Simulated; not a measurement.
# Charge state 0 of B_C-B_C in C (Fd-3m), part 2 of 2

How does the lattice of C (Fd-3m) respond to B_C-B_C at charge 0, and which states lie at the filling edge? The model is a cell of 216 host atoms with 2 B put on sites of the host.

Plane-wave PAW DFT, LDA; relaxation and single points of a defect supercell.

So far: Set-up; Geometry, LDA.

## (3) Single point

Level of this step: plane-wave PAW DFT, LDA; single point of a neutral defect supercell on the structure relaxed with LDA.

This run also reports how far each state near the gap is spread, and the spin density at the nuclei.

Input file q0_M2.point/input.yaml:

```yaml
crystal:
  checkpoint: "../q0_M2.relax_smeared.run"
  host: checkpoint
basis:
  ecutwfc: 420
  xc_grid: 2
hamiltonian:
  xc: lda
kpoints:
  mp_grid: { grid: [1, 1, 1] }
magnetization:
  spin_polarized: true
  initial_magnetization: 2
  spin_locking: { lock_magnetization: hard }
scf:
  occupations: { method: fermi_dirac, width: 0.01 }
  max_iter: 80
output:
  forces: true
  eigenvalues: true
  charged_corrections:
    epsilon: 5.87
    static_epsilon: 5.87
    defect_position: [0.375, 0.375, 0.375]
  eigenstates: { localisation: true }
  populations: true
  efg: {}
  band_densities: [{ bands: [v1, v1] }, { bands: [c1, c1] }]
  write_density: true
  write_potential: true
  volumetric_format: npy
checkpoint:
  write: "../q0_M2.point.run"
  compress: false
  write_wavefunctions: false
  write_every: 100000
```

Started as:

```
$ dft run input.yaml --threads 4 --pin off --max-ram 14131MiB --backend cpu --events-out ev --progress --plain --runs-dir out
```

Numbers of over 12 decimals in the logs are rounded to 6 here.

The program printed:

```text
[...]
Warning: the atoms were moved onto the symmetric positions of the space group found under crystal.symmetry.tolerance 1.0e-5 (fractional; [...]
crystal.checkpoint: the structure is that of <dir>, a `relax` run, at its step 14: its result, under lda at a charge of 0 e; 216 atoms read, 0 with a starting moment; no density is read with it (checkpoint.read); crystal.structure_sha256 for this input is
[...]
Crystal: 216 atoms, lattice volume = 1189.395 Å³
Basis set: ecut = 420 eV, 23127 PW (Γ), exchange–correlation on 144×144×144 points (8 copies of the dense FFT grid, shifted against one another)
Bands: 648, of which v1, the nominal top of the filled ones, is band 431 counted from 1 (430 counted from 0)
Symmetry: 4 space group operations
[...]
k-points: 1
[...]
Starting moments: Σ|m| = 2 μB on 216 of 216 sites
[...]
SCF iter   1: F=—  HF=-52371.709822 eV  |F-HF|=—  |Δ(HF+E_count)|=         —  Δρ=7.55e-2 (↑7.55e-2 ↓7.45e-2)  dr2=2.13e2  dr2_m=5.82e-3  M=2.000 μB ∫|m|=2.001 μB  β_m=0.30  ethr=3.10e-3  ⟨swp⟩=5.0  Hψ=5262  notcnv=0  defer=136
[...]
SCF iter   9: F=-52295.449092 eV  HF=-52295.449092 eV  |F-HF|=2.62e-10  |Δ(HF+E_count)|=   3.32e-8  Δρ=4.47e-7 (↑3.53e-7 ↓4.47e-7)  dr2=3.69e-9  dr2_m=3.50e-10  M=2.000 μB ∫|m|=2.037 μB  ethr=1.16e-11  ⟨swp⟩=18.0  Hψ=10399  notcnv=0
SCF 1 converged in 9 iterations: F = -52295.449092 eV  dr2 = 3.69e-9
[...]
SCF converged after 9 iterations
Stability checked in part: among states of this total moment the steps that led to this state did not find it unstable. No probe was made; neither looks for a lower state of another moment (fixed_total_moment; see scf.lower_state_search)
Magnetization: 2.0000 μB (432.0000 up, 430.0000 down)
Absolute magnetization: 2.0360 μB (∫|ρ↑−ρ↓|, with the PAW one-centre terms)
[...]
Per-site moments (μB) at R_I (Å): [(0.00344784, 0.630283), (0.00404942, 0.630689), (0.00413599, 0.630448), [... 213 left out ...]
Free energy (F): -52295.449092 eV
[...]
Internal energy: -52295.447716 eV  (E = F + TS)
E sigma→0 (E₀):  -52295.448404 eV
Entropy (-TS):   -0.001376 eV (-0.006 meV/atom)
Fermi energy:    13.970395 (↑ 15.960954, ↓ 13.729527) eV
[...]
--- Forces (eV/Å), atoms counted from 1 ---
  atom   1  C      0.00137410     0.00056043     0.00056043
  atom   2  C      0.00100945    -0.00036031    -0.00036031
  [... 13 atoms left out ...]
  atom  16  C     -0.00240366     0.00179380    -0.00082327
  [... 14 atoms left out ...]
  atom  31  C     -0.00240366    -0.00082327     0.00179380
  [... 7 atoms left out ...]
  atom  39  C     -0.00084225     0.00014123     0.00102783
  atom  40  C     -0.00084225     0.00102783     0.00014123
  [... 37 atoms left out ...]
  atom  78  C     -0.00195638     0.00107281     0.00107281
  [... 26 atoms left out ...]
  atom 105  B      0.00119239    -0.00063276    -0.00063276
  atom 106  C      0.00195638    -0.00107281    -0.00107281
  atom 107  C      0.00240366     0.00082327    -0.00179380
  atom 108  C      0.00240366    -0.00179380     0.00082327
  atom 109  B     -0.00119239     0.00063276     0.00063276
  [... 107 atoms left out ...]
  max |Σ_I F_I| component: 7.37e-18 eV/Å
--- PAW observables at the nuclei: V_zz in 10²¹ V/m², potentials from the cell's mean, atoms counted from 1 ---
  [... 30 lines on atoms farther from the defect left out ...]
  atom  16  C  V_zz =    -2.937713   η = 0.1243   by run symmetry: allowed
            electrostatic potential = -421.166333 V   contact ρ = 849.763603 e/Å³   contact ρ_s (e/Å³): all electrons +0.005206, valence +0.037771
  [... 28 lines on atoms farther from the defect left out ...]
  atom  31  C  V_zz =    -2.937713   η = 0.1243   by run symmetry: allowed
[...]
atom  39  C  V_zz =    -0.431838   η = 0.9759   by run symmetry: allowed
[...]
atom  40  C  V_zz =    -0.431838   η = 0.9759   by run symmetry: allowed
[...]
atom  78  C  V_zz =    -2.496280   η = 0.1983   by run symmetry: allowed
[...]
atom 105  B  V_zz =    +1.109445   η = 0.3923   by run symmetry: allowed
[...]
atom 106  C  V_zz =    -2.496280   η = 0.1983   by run symmetry: allowed
[...]
atom 107  C  V_zz =    -2.937713   η = 0.1243   by run symmetry: allowed
[...]
atom 108  C  V_zz =    -2.937713   η = 0.1243   by run symmetry: allowed
[...]
atom 109  B  V_zz =    +1.109445   η = 0.3923   by run symmetry: allowed
[...]
--- Band table (eV) ---
[...]
--- Löwdin populations: 216 sites ---
  site symbol       q [e]    m [muB]
     0      C      3.9857     0.0053
     1      C      3.9849     0.0065
  [... 13 atoms left out ...]
    15      C      4.0651     0.0260
  [... 14 atoms left out ...]
    30      C      4.0651     0.0260
  [... 7 atoms left out ...]
    38      C      3.9741     0.0096
    39      C      3.9741     0.0096
  [... 37 atoms left out ...]
    77      C      4.0577     0.0461
  [... 26 atoms left out ...]
   104      B      3.0397     0.2978
   105      C      4.0577     0.0461
   106      C      4.0651     0.0260
   107      C      4.0651     0.0260
   108      B      3.0397     0.2978
  [... 107 atoms left out ...]
  spilling = 0.003234 (of n_electrons = 862.000000)
--- Band densities, each state counted as filled ---
  window                                       electrons  max residual (eV)  cut levels
  bands: [v1, v1]                    1.000000 + 1.000000             3.1e-7           0
  bands: [c1, c1]                    1.000000 + 1.000000             1.8e-4           0
```

Run time: 95 s. Hardware: 4 threads of Arm Neoverse V1, shared host; peak memory 3.6 GiB.

States next to the filling edge at the first k-point, on the run's own zero (eigenstates.tsv). The participation number counts the atoms that a state is spread over, of 216; bands count from 0.

```
spin  band  energy (eV)  occupation  participation  largest share on  share
down   424       12.345        1.00          108.2               C16   0.02
down   425       12.388        1.00           98.9               C78   0.03
down   426       12.638        1.00           60.3               C16   0.05
down   427       12.694        1.00           59.5               C78   0.06
down   428       13.326        1.00          148.3              B105   0.03
down   429       13.686        0.99          155.8               C16   0.02
down   430       13.773        0.01          151.4               C78   0.03
down   431       14.658        0.00            9.3              B105   0.22
down   432       17.773        0.00          194.0               C69   0.01
down   433       17.775        0.00          194.5               C70   0.01
down   434       17.784        0.00          191.1               C66   0.01
  up   426       12.588        1.00           62.4               C16   0.05
  up   427       12.624        1.00           62.0               C78   0.06
  up   428       13.209        1.00           78.9              B105   0.07
  up   429       13.661        1.00          166.3               C16   0.02
  up   430       13.727        1.00          166.3               C78   0.02
  up   431       14.168        1.00           16.0              B105   0.16
  up   432       17.765        0.00          194.5               C69   0.01
  up   433       17.766        0.00          194.9                C1   0.01
  up   434       17.774        0.00          192.6               C70   0.01
  up   435       17.776        0.00          188.5              C155   0.01
  up   436       17.777        0.00          192.1              C163   0.01
```

Under LDA at the zone centre alone, the highest filled state is spin up, spread over 16 of 216 atoms, and the lowest empty one, 0.39 eV below it, is spin down, spread over 151 of 216 atoms.

Löwdin populations of the atoms near the centre, and their excess over far atoms of the same element, which can also hold differences between inequivalent host sites (the log counts sites from 0):

```
atom  distance from the centre (Å)  electrons  excess
B109                          0.86      3.040       -
B105                          0.86      3.040       -
C108                          1.96      4.065   0.079
 C31                          1.96      4.065   0.079
C107                          1.96      4.065   0.079
C106                          1.97      4.058   0.072
 C16                          1.97      4.065   0.079
 C78                          1.97      4.058   0.072
```

The largest moments in the atoms' spheres: B105 0.12, B109 0.12, C78 0.03, C106 0.03, C110 0.02, C74 0.02 μB.

Isotropic hyperfine couplings from the contact spin densities (Fermi contact term with core polarisation, no dipolar part), the largest:

```
atom  isotope  distance from the centre (Å)  contact spin density (e/Å³)  A (MHz)
 C12      13C                          3.16                       0.0729      6.1
 C27      13C                          3.16                       0.0729      6.1
C111      13C                          3.16                       0.0729      6.1
C112      13C                          3.16                       0.0729      6.1
 C74      13C                          3.16                       0.0669      5.6
C110      13C                          3.16                       0.0669      5.6
B105      11B                          0.86                       0.0277      2.9
B109      11B                          0.86                       0.0277      2.9
 C78      13C                          1.97                       0.0208      1.7
C106      13C                          1.97                       0.0208      1.7
```

Spin density in the ac plane at fractional y = 0.375, through the centre, with atoms of C within 0.45 Å of it.

Ten even steps from '_' (0.00 e/Å³) to '@' (0.30 e/Å³), each cell a mean:
```
____________________________________________________________
____________________________________________________________
____________________________________________________________
____________________________________________________________
____________________________________________________________
____________________________________________________________
____________________________________________________________
____________________________________________________________
____________________________________________________________
____________________________________________________________
________________________________....________________________
____________________________________________________________
____________________________..______________________________
__________________..::====..________________________________
__________________::**@@%%--________________________________
__________________::**%%++..________________________________
____________________..::..__________________________________
________________..__________________________________________
____________________________________________________________
__________....______________________________________________
____________________________________________________________
____________________________________________________________
____________________________________________________________
____________________________________________________________
```
Columns run along a (10.6 Å), rows up along c (10.6 Å). Atoms in or near the plane, at fractional coordinates: C at (0.00, 0.00), C at (0.17, 0.17), C at (0.08, 0.08), C at (0.00, 0.33), C at (0.17, 0.50), C at (0.08, 0.42), C at (0.25, 0.58), C at (0.00, 0.67), C at (0.17, 0.83), C at (0.08, 0.75), C at (0.25, 0.92), C at (0.33, 0.00), C at (0.50, 0.17), C at (0.42, 0.08) and more.

Electrostatic potential energy in the ac plane at fractional y = 0.375, through the centre, with atoms of C within 0.45 Å of it. With pseudopotentials it is smooth inside the atoms' cores, unlike the true potential.

Values in eV, 13 rows by 16 columns, each cell a mean:
```
  0  13  13   1  -8  -4  10  14   8 -10  -5   5  14  12  -6  -6
 14  12  -3  -6  -3  12  14   3  -6  -7   9  14   9  -7  -7   3
  9  -4  -9   2  13  13  -1  -6  -5  12  14   5  -5  -9   8  14
 -3 -12   7  14  11  -1 -11   0  13  13   2  -7  -9  12  14   6
-10  11  14   8  -1 -14   7  14  11   1 -11  -1  13  13   4  -6
 13  13   6  -6 -11  11  14  11   1 -18   5  13  12   4 -14  -3
 13   6 -14  -2  13  15  10  -2  -9  10  14  11   2 -18   5  13
  2 -19   4  13  14  11  -6  -2  12  14  10  -6 -15   9  13  12
-14   7  13  14   6  -9   8  13  14   9 -14  -5  10  14  11  -5
  8  14  12  -2  -9   8  14  14   5 -18   2  11  14   9 -14  -6
 14  10 -13  -5   8  14  13  -2 -12   4  12  13   6 -17   0   9
  6 -15  -2   8  14  11 -11  -6   5  13  13  -2 -12   2  11  14
-10  -1  11  14   7 -12  -3   7  14  12  -8  -6   2  13  13   0
```
Columns run along a (10.6 Å; values clipped at the 3rd and 97th percentile), rows up along c (10.6 Å). Atoms in or near the plane, at fractional coordinates: C at (0.00, 0.00), C at (0.17, 0.17), C at (0.08, 0.08), C at (0.00, 0.33), C at (0.17, 0.50), C at (0.08, 0.42), C at (0.25, 0.58), C at (0.00, 0.67), C at (0.17, 0.83), C at (0.08, 0.75), C at (0.25, 0.92), C at (0.33, 0.00), C at (0.50, 0.17), C at (0.42, 0.08) and more.

Valence density in the ac plane at fractional y = 0.375, through the centre, with atoms of C within 0.45 Å of it. It is the smooth field of the valence electrons, not physical close to the nuclei.

Ten even steps from '_' (0.2 e/Å³) to '@' (1.6 e/Å³), each cell a mean:
```
##==..______::++%%@@##==..______::++%%@@##==..______::++%%@@
--..______::**%%@@**--..______::++@@@@**--..______::**%%@@##
______..--**@@@@**::______..--**@@@@**::______..--**@@@@**::
____..==##@@%%++::______..==##@@%%++::______..==##@@%%++::__
__::++%%@@##==..______::==%%@@##==..______::++%%@@##==..____
::**%%@@**--..______::**@@@@**--..______::**@@@@**--..______
##@@@@**::______..--**@@@@++::______..--**@@@@**::______..--
@@%%++::______..==##@@%%++::______..==##@@%%++::______..==##
##==..______::++%%@@##==..______::++%%@@##==..______::++%%@@
--..______::**%%@@**--..______::**@@@@**--..______::**%%@@**
______..--##@@@@++::______..--**@@@@**::______..--**@@@@**::
____..==##@@%%==..______..==##@@%%==::______..==##@@%%++::__
__::++%%@@##==..______..--**@@##==..______::++%%@@##==..____
::++%%@@**--..______..::==++++--..______::**%%@@**--..______
**@@@@**::________..--====--..______..--**@@@@**::______..--
@@%%++::______..::--==--::..______..==##@@%%==::______..==##
##==..______::++##**==::..______..==%%@@##==..______::++%%@@
--..______::++%%@@**::________::++%%@@**--..______::**%%@@##
______..--**@@%%**::______..--**@@@@**--______..--**@@@@**::
____..==##@@%%==::______..==##@@%%++::______..==##@@%%==::__
__::++%%@@##==..______::==%%@@##==..______::++%%@@##==..____
::**%%@@**--..______::++%%@@**--..______::++%%@@##--..______
**@@@@**::______..--**@@@@++::______..--**@@@@**--______..--
@@%%++::______..==##@@%%++::______..==##@@%%++::______..==##
```
Columns run along a (10.6 Å), rows up along c (10.6 Å). Atoms in or near the plane, at fractional coordinates: C at (0.00, 0.00), C at (0.17, 0.17), C at (0.08, 0.08), C at (0.00, 0.33), C at (0.17, 0.50), C at (0.08, 0.42), C at (0.25, 0.58), C at (0.00, 0.67), C at (0.17, 0.83), C at (0.08, 0.75), C at (0.25, 0.92), C at (0.33, 0.00), C at (0.50, 0.17), C at (0.42, 0.08) and more.

From the caveats of place-levels on the LDA run of this state at the zone centre alone, each cut to its opening words:

- charge 0 (2 μB): its only k-point is the zone centre, where a defect's energies can be off by tenths of an eV or more
- charge 0 (2 μB): its moments are held at its close (magnetization.spin_locking), by a field of 0.219 eV a Bohr magneton, and its energy and levels are of the state that this [...]

## (4) Results

```yaml
charge: 0
total_moment: 2.00 μB, locked in the input
energy_over_the_lowest_state_of_this_charge_uncorrected: 0.65 eV
energy_gained_in_the_first_finished_relaxation_of_this_state_as_set_up: 12.40 eV, from the randomly displaced start
largest_displacement_from_the_ideal_sites: 0.09 Å
atoms_nearest_to_the_centre: B 0.86, B 0.86, C 1.96, C 1.96, C 1.96, C 1.97, C 1.97, C 1.97 Å
highest_filled_state_at_the_first_k_point: spin up, spread over 16 of 216 atoms
lowest_empty_state_at_the_first_k_point: 0.39 eV below it, spin down, spread over 151 of 216 atoms
```

**Reading.** At charge 0 the cell relaxes by 12.40 eV from its start (a figure that depends in part on that start) in its first finished relaxation; after the last one (LDA) atoms stand up to 0.09 Å from the ideal sites; at the first k-point the highest filled state is spread over 16 of 216 atoms and the lowest empty one lies 0.39 eV below it. place-levels (LDA) holds charge 0 at 0 μB (lowest) and 2 μB (0.65 eV over the lowest), and puts (0/−1) at 1.13 eV above the valence top, with a gap of 4.17 eV. Another run of this charge, with another spin or start, lies 0.65 eV lower under LDA at the zone centre alone, so this is not the ground state. The energy fell by 12.396 eV from the randomly displaced start; against the sites as typed, B105 ends farthest off, by 0.09 Å, once the mean shift is taken out. Under LDA the spin or a carrier reads as spread out; as far as it is, those hyperfine couplings shrink as the cell grows and aren't those of a centre alone. Keep in mind: LDA makes the gap too small and tends to spread out bound carriers.

[Logs are printed without paths, hosts, clocks, repeated set-up lines and the standing remarks that a program may print on its own settings, such as how far it seeks lower states.]

[Hosts, paths, dates, database ids (printed as entryN), source tags and the programs' standing remarks are cut or masked in the printed files.]

[A defect's name tells the site on which it was built; relaxed atoms can leave that site.]

[For some hosts the program warned that the k-mesh of the response run may be too coarse for force constants and the static dielectric constant; such warnings are not shown here.]
